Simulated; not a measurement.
## TaN (P-6m2): free strain along c against strain, fitted and tested on a withheld row

System: TaN (P-6m2), 1 N and 1 Ta in the cell. From the study “TaN (P-6m2): modes against biaxial strain in the (0001) plane, that of a and b”.

Method: DFT PBEsol, scalar-relativistic, plane waves, PAW; PAW set soft_1. Settings shared by all rows: cutoff 420 eV. Spin-orbit coupling is left out, which can matter for the heavy elements here. The PAW files were made for PBE; the program adapts parts of them to the functional of the run, but their partial waves stay those of PBE, an approximation that was not tested in this session. Only the zone centre was solved, so an instability at another wavevector cannot show here.

Stress is positive in compression; energies are extrapolated to zero smearing, and E0 is that at rest; the edges not held and the atoms are relaxed in each cell; all runs use 18×18×16 k points and Methfessel-Paxton smearing of 0.2 eV.

Computed values, one withheld:

```csv
strain (%),free strain along c (%)
-4,1.681
-3,?
-2,0.791
-1,0.383
0,0.000
1,-0.360
2,-0.697
3,-1.011
4,-1.305
```

Q: What free strain along c should the row at strain = -3 % hold? Fit a suitable law to the other rows.

**Law.** A free edge answers a strain in proportion at first, so a cubic holds the ratio and its change. In symbols, y = c0 + c1 x + c2 x² + c3 x³, both in %, with free strain along c in %.

**Fit.** Least squares on 8 rows gives c0 = -7.9745e-5, c1 = -0.37142, c2 = 0.011764 and c3 = -1.1297e-4.

```csv
strain (%),computed,fit,computed − fit
-4,1.681,1.6811,-0.0001
-2,0.791,0.7907,0.0003
-1,0.383,0.3832,-0.0002
0,0.000,-0.0001,0.0001
1,-0.360,-0.3598,-0.0002
2,-0.697,-0.6968,-0.0002
3,-1.011,-1.0115,0.0005
4,-1.305,-1.3048,-0.0002
```

At zero strain the ratio is −c1 = 0.371, the biaxial relaxation ratio of this plane.

**Prediction.** At strain = -3 % the law predicts 1.2231 %. The computed value is 1.223 %, within one unit of its last digit of the prediction. The row lies between fitted rows, so this is an interpolation. The miss is of the size of the rounding of the printed values.

Wall times in the study that this comes from, which may hold more runs than are used here (PBEsol, TaN, 2 atoms, cutoff 420 eV), all on 4 threads of Intel Xeon at 2.50GHz (Skylake/Cascade Lake), shared host:

| run | k-mesh | runs | wall time |
| --- | --- | --- | --- |
| cell relaxation | 18×18×14 | 1 | 24 s |
| cell relaxation | 18×18×16 | 9 | 21 s to 1.7 min each |
| DFPT phonons | 18×18×16 | 9 | 50 s to 2.5 min each |

[Logs are printed without paths, hosts, clocks, repeated set-up lines and the standing remarks that a program may print on its own settings, such as how far it seeks lower states.]

[Hosts, paths, dates, database ids (printed as entryN), source tags and the programs' standing remarks are cut or masked in the printed files.]
